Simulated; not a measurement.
# GaP (F-43m): Si_Ga, q = +1, part 2 of 2

Aim: the structure, spin and electronic states of Si_Ga in GaP (F-43m) with charge +1. The model is a cell of 54 host atoms with 1 Ga taken out and 1 Si put in.

Plane-wave PAW DFT, r2SCAN and HSE06; relaxation and single points of a defect supercell at fixed charge in a uniform background.

So far: The structure; Relaxing the atoms, r2SCAN.

## 3. Single point on the relaxed structure

Level of this step: plane-wave PAW DFT, r2SCAN; single point of a supercell at fixed charge in a uniform background; PAW set soft_1.

This run also reports how far each state near the gap is spread.

qp1.semi/input.yaml

```yaml
crystal:
  checkpoint: "../qp1.relax.run"
  host: checkpoint
total_charge: 1
basis:
  ecutwfc: 500
  xc_grid: 2
hamiltonian:
  xc: r2scan
  pseudopotentials: { kind: paw, paw: { folder: soft_1 } }
kpoints:
  mp_grid: { grid: [2, 2, 2], shift: [0.5, 0.5, 0.5] }
scf:
  occupations: { method: fixed }
  max_iter: 80
output:
  forces: true
  charged_corrections:
    epsilon: 10.68
    static_epsilon: 12.72
    defect_position: [0.666667, 0.333333, 0.666667]
  eigenvalues: true
  eigenstates: { localisation: true }
checkpoint:
  read: "../qp1.relax.run"
  write: "../qp1.semi.run"
  compress: false
  write_wavefunctions: false
  write_every: 100000
```

Command:

```
> dft run input.yaml --threads 32 --pin off --max-ram 84787MiB --backend cuda --events-out ev --progress --plain --runs-dir out --max-vram 78GiB
```

Numbers of over 12 decimals in the logs are rounded to 6 here.

Output:

```text
[...]
crystal.checkpoint: the structure is that of <dir>, a `relax` run, at its step 4: its result, under r2scan at a charge of 1 e; 54 atoms read, 0 with a starting moment; crystal.structure_sha256 for this input is
[...]
device memory: the entry about to start is reckoned to put 14.4 GiB on a device that reports 159.6 GiB free (of which the cap on the GPU budget leaves the run 78.0 GiB)
GPU FFT provider: cuFFT
GPU libraries: cuBLAS 13.8.1, cuFFT 12.4.0, cuSOLVER 12.3.2
GPU matrix products: emulated (plane waves: as basis.precision tells), large ones in fixed point in workspaces of 1.00 GiB
Crystal: 54 atoms, lattice volume = 1093.658 Å³
Basis set: ecut = 500 eV, 27725 PW (Γ), exchange–correlation on 180×180×180 points (8 copies of the dense FFT grid, shifted against one another)
Bands: 292, of which v1, the nominal top of the filled ones, is band 238 counted from 1 (237 counted from 0)
Symmetry: 1 space group operations
[...]
k-points: 4 of 8 (time reversal used)
[...]
GPU buffer pool allocated for 729000 grid points (all kernels)
GPU transforms: local potential and band sums: pruned to the plane-wave sphere, on 90×90×90
[...]
SCF iter   1: F=—  HF=-119718.953347 eV  |Δ(HF+E_count)|=         —  Δρ=6.70e-7  dr2=5.40e-9  dr2_τ=5.27e-11  Hψ=2874
[...]
SCF iter   2: F=-119718.953347 eV  HF=-119718.953347 eV  |Δ(HF+E_count)|=   2.43e-9  Δρ=4.08e-7  dr2=2.34e-9  dr2_τ=2.16e-11  Hψ=2136
SCF 1 converged in 2 iterations: F = -119718.953347 eV  dr2 = 2.34e-9
[...]
SCF converged after 2 iterations
Free energy (F): -119718.953347 eV
[...]
Internal energy: -119718.953347 eV  (E = F + TS)
E sigma→0 (E₀):  -119718.953347 eV
Fermi energy:    6.695543 eV
[...]
--- Forces (eV/Å), atoms counted from 1 ---
  atom   1  Ga     0.00032411    -0.00716046     0.00578281
  atom   2  P     -0.00172106    -0.00397567     0.00047283
  [... 4 atoms left out ...]
  [... 48 more lines of this table ...]
  max |Σ_I F_I| component: 5.61e-4 eV/Å
--- Charged-cell corrections in eV (Makov–Payne, q = +1.000 e, ε = 10.680 of the electrons, 12.720 with the ions) ---
[...]
E_corr1          = +0.188986  (monopole, q²α_M/2εL)
  F Makov-Payne    = n/a  (the rows are of the electrons' constant alone; dft place-levels tells what screens the charge)
[...]
--- Band table (eV) ---
[...]
```

The job ended after 3.4 s (1 × NVIDIA GB200 with 32 threads of Arm Neoverse V2, shared host; peak memory 2 GiB; 27 s of CPU time).

From eigenstates.tsv, first k-point; energies on the run's zero. The participation number counts the atoms that a state is spread over, of 54; bands count from 0.

```csv
spin,band,energy (eV),occupation,participation,largest share on,share
both,232,5.902,2.00,39.7,P10,0.04
both,233,5.947,2.00,43.3,P14,0.04
both,234,6.127,2.00,43.9,P16,0.04
both,235,6.127,2.00,43.9,P44,0.03
both,236,6.696,2.00,41.2,P50,0.04
both,237,6.696,2.00,41.2,P18,0.04
both,238,8.685,0.00,21.6,Si47,0.13
both,239,8.843,0.00,33.6,Si47,0.09
both,240,8.843,0.00,33.7,Si47,0.09
both,241,8.960,0.00,44.9,Si47,0.05
both,242,9.091,0.00,44.9,Si47,0.05
```

Under r2SCAN at the first k-point of a 2×2×2 shifted mesh, the highest filled state is spread over 41 of 54 atoms, and the lowest empty one, 1.99 eV above it, is spread over 22 of 54 atoms.

## 4. Levels and charges at this geometry, HSE06

Exact exchange opens the gap and lessens the self-interaction that spreads bound carriers; this run is a single point, since a relaxation would cost many times more. This run also reports how far each state near the gap is spread.

qp1.hybm/input.yaml, as its differences from qp1.semi/input.yaml of step 3:

```diff
@@ -5,6 +5,6 @@
 basis:
-  ecutwfc: 500
+  ecutwfc: 420
   xc_grid: 2
 hamiltonian:
-  xc: r2scan
+  xc: hse06
   pseudopotentials: { kind: paw, paw: { folder: soft_1 } }
@@ -24,4 +24,3 @@
 checkpoint:
-  read: "../qp1.relax.run"
-  write: "../qp1.semi.run"
+  write: "../qp1.hybm.run"
   compress: false
```

Output:

```text
[...]
davidson cushion auto → on  (no smearing: the cushion is to keep the highest requested band from converging to the state above it; pin scf.eigensolver.cushion to override)
[...]
Crystal: 54 atoms, lattice volume = 1093.658 Å³
Basis set: ecut = 420 eV, 21331 PW (Γ), exchange–correlation on 160×160×160 points (8 copies of the dense FFT grid, shifted against one another)
Bands: 292, of which v1, the nominal top of the filled ones, is band 238 counted from 1 (237 counted from 0)
Symmetry: 1 space group operations
[...]
k-points: 4 of 8 (time reversal used)
[...]
SCF iter   1: F=—  HF=-119431.201981 eV  |Δ(HF+E_count)|=         —  Δρ=4.81e-2  dr2=1.99e1  Hψ=3667
[...]
SCF iter   2: F=—  HF=-119428.726813 eV  |Δ(HF+E_count)|=    2.48e0  Δρ=2.34e-2  dr2=5.87e0  Hψ=3584
[...]
SCF 4 converged in 2 iterations: F = -119456.391879 eV  dr2 = 9.79e-9
[...]
hybrid SCF converged: 3 outer / 17 inner (+8 warm-up), last move |dexx| = 2.88e-8 eV, tail = 2.10e-8 eV
Stability not checked: this state was not tested for a lower state beside it, because the functional holds exact exchange (a hybrid, or Hartree-Fock), whose exchange loop this test does not read (fock_operator; see scf.lower_state_search)
Free energy (F): -119456.391879 eV
[...]
Internal energy: -119456.391879 eV  (E = F + TS)
E sigma→0 (E₀):  -119456.391879 eV
Fermi energy:    6.443141 eV
[...]
--- Forces (eV/Å), atoms counted from 1 ---
  atom   1  Ga     0.00096498    -0.00673826     0.00653350
  atom   2  P     -0.00255111    -0.00887191    -0.00029545
  [... 4 atoms left out ...]
  [... 48 more lines of this table ...]
  max |Σ_I F_I| component: 1.83e-5 eV/Å
[...]
E_corr1          = +0.188986  (monopole, q²α_M/2εL)
[...]
--- Band table (eV) ---
[...]
```

The job ended after 28 s (1 × NVIDIA GB200 with 32 threads; peak memory 4 GiB; 2 min of CPU time).

Under HSE06 at a 2×2×2 shifted mesh the largest force component on this structure is 0.05 eV/Å.

Under HSE06 at the first k-point of a 2×2×2 shifted mesh, the highest filled state is spread over 41 of 54 atoms, and the lowest empty one, 2.44 eV above it, is spread over 22 of 54 atoms.

From the caveats of place-levels on the HSE06 run of this state at a 2×2×2 shifted mesh, each cut to its opening words:

- charge +1: how wide its charge is, is not read beside other atoms or cores, and a band state would take no correction
- charge +1: its alignment with the host at atomic sites is doubtful: the mean over the far sites moves by -0.0737 eV from their farther parts to their nearer, more than [...]

## 5. Results

| Quantity | Value |
| --- | --- |
| charge | +1 |
| total moment | none, the run has no spin polarisation |
| energy gained in the first finished relaxation of this state as set up | 0.99 eV, from the randomly displaced start |
| largest displacement from the ideal sites (r2SCAN) | 0.06 Å |
| neighbours of Si47 (r2SCAN) | P 2.30, P 2.30, P 2.30, P 2.30, Ga 3.86, Ga 3.86, Ga 3.86, Ga 3.86, Ga 3.86, Ga 3.86, Ga 3.86, Ga 3.86, Ga 3.86, Ga 3.86 Å |
| correction by place-levels, image charge and alignment (HSE06) | 0.12 eV |
| move of Si47 off its site | 0.00 Å |
| highest filled state at the first k-point (r2SCAN, 2×2×2 shifted mesh) | spread over 41 of 54 atoms |
| lowest empty state at the first k-point (r2SCAN, 2×2×2 shifted mesh) | 1.99 eV above it, spread over 22 of 54 atoms |
| highest filled state at the first k-point (HSE06, 2×2×2 shifted mesh) | spread over 41 of 54 atoms |
| lowest empty state at the first k-point (HSE06, 2×2×2 shifted mesh) | 2.44 eV above it, spread over 22 of 54 atoms |

What this shows: At charge +1 the cell relaxes by 0.99 eV from its start (a figure that depends in part on that start) in its first finished relaxation; after the last one (r2SCAN) atoms stand up to 0.06 Å from the ideal sites; at the first k-point (r2SCAN, 2×2×2 shifted mesh) the highest filled state is spread over 41 of 54 atoms and the lowest empty one lies 1.99 eV above it. place-levels (HSE06) holds charge +1 at 0 μB, and puts (+1/0) at 2.10 eV above the valence top, with a gap of 2.29 eV. The energy fell by 0.989 eV from the randomly displaced start; against the sites as typed, P28 ends farthest off, by 0.06 Å, once the mean shift is taken out. Limits (r2SCAN results): r2SCAN makes the gap too small and tends to spread out bound carriers.

[Logs are printed without paths, hosts, clocks, repeated set-up lines and the standing remarks that a program may print on its own settings, such as how far it seeks lower states.]

[Hosts, paths, dates, database ids (printed as entryN), source tags and the programs' standing remarks are cut or masked in the printed files.]

[A defect's name tells the site on which it was built; relaxed atoms can leave that site.]

[For some hosts the program warned that the k-mesh of the response run may be too coarse for force constants and the static dielectric constant; such warnings are not shown here.]
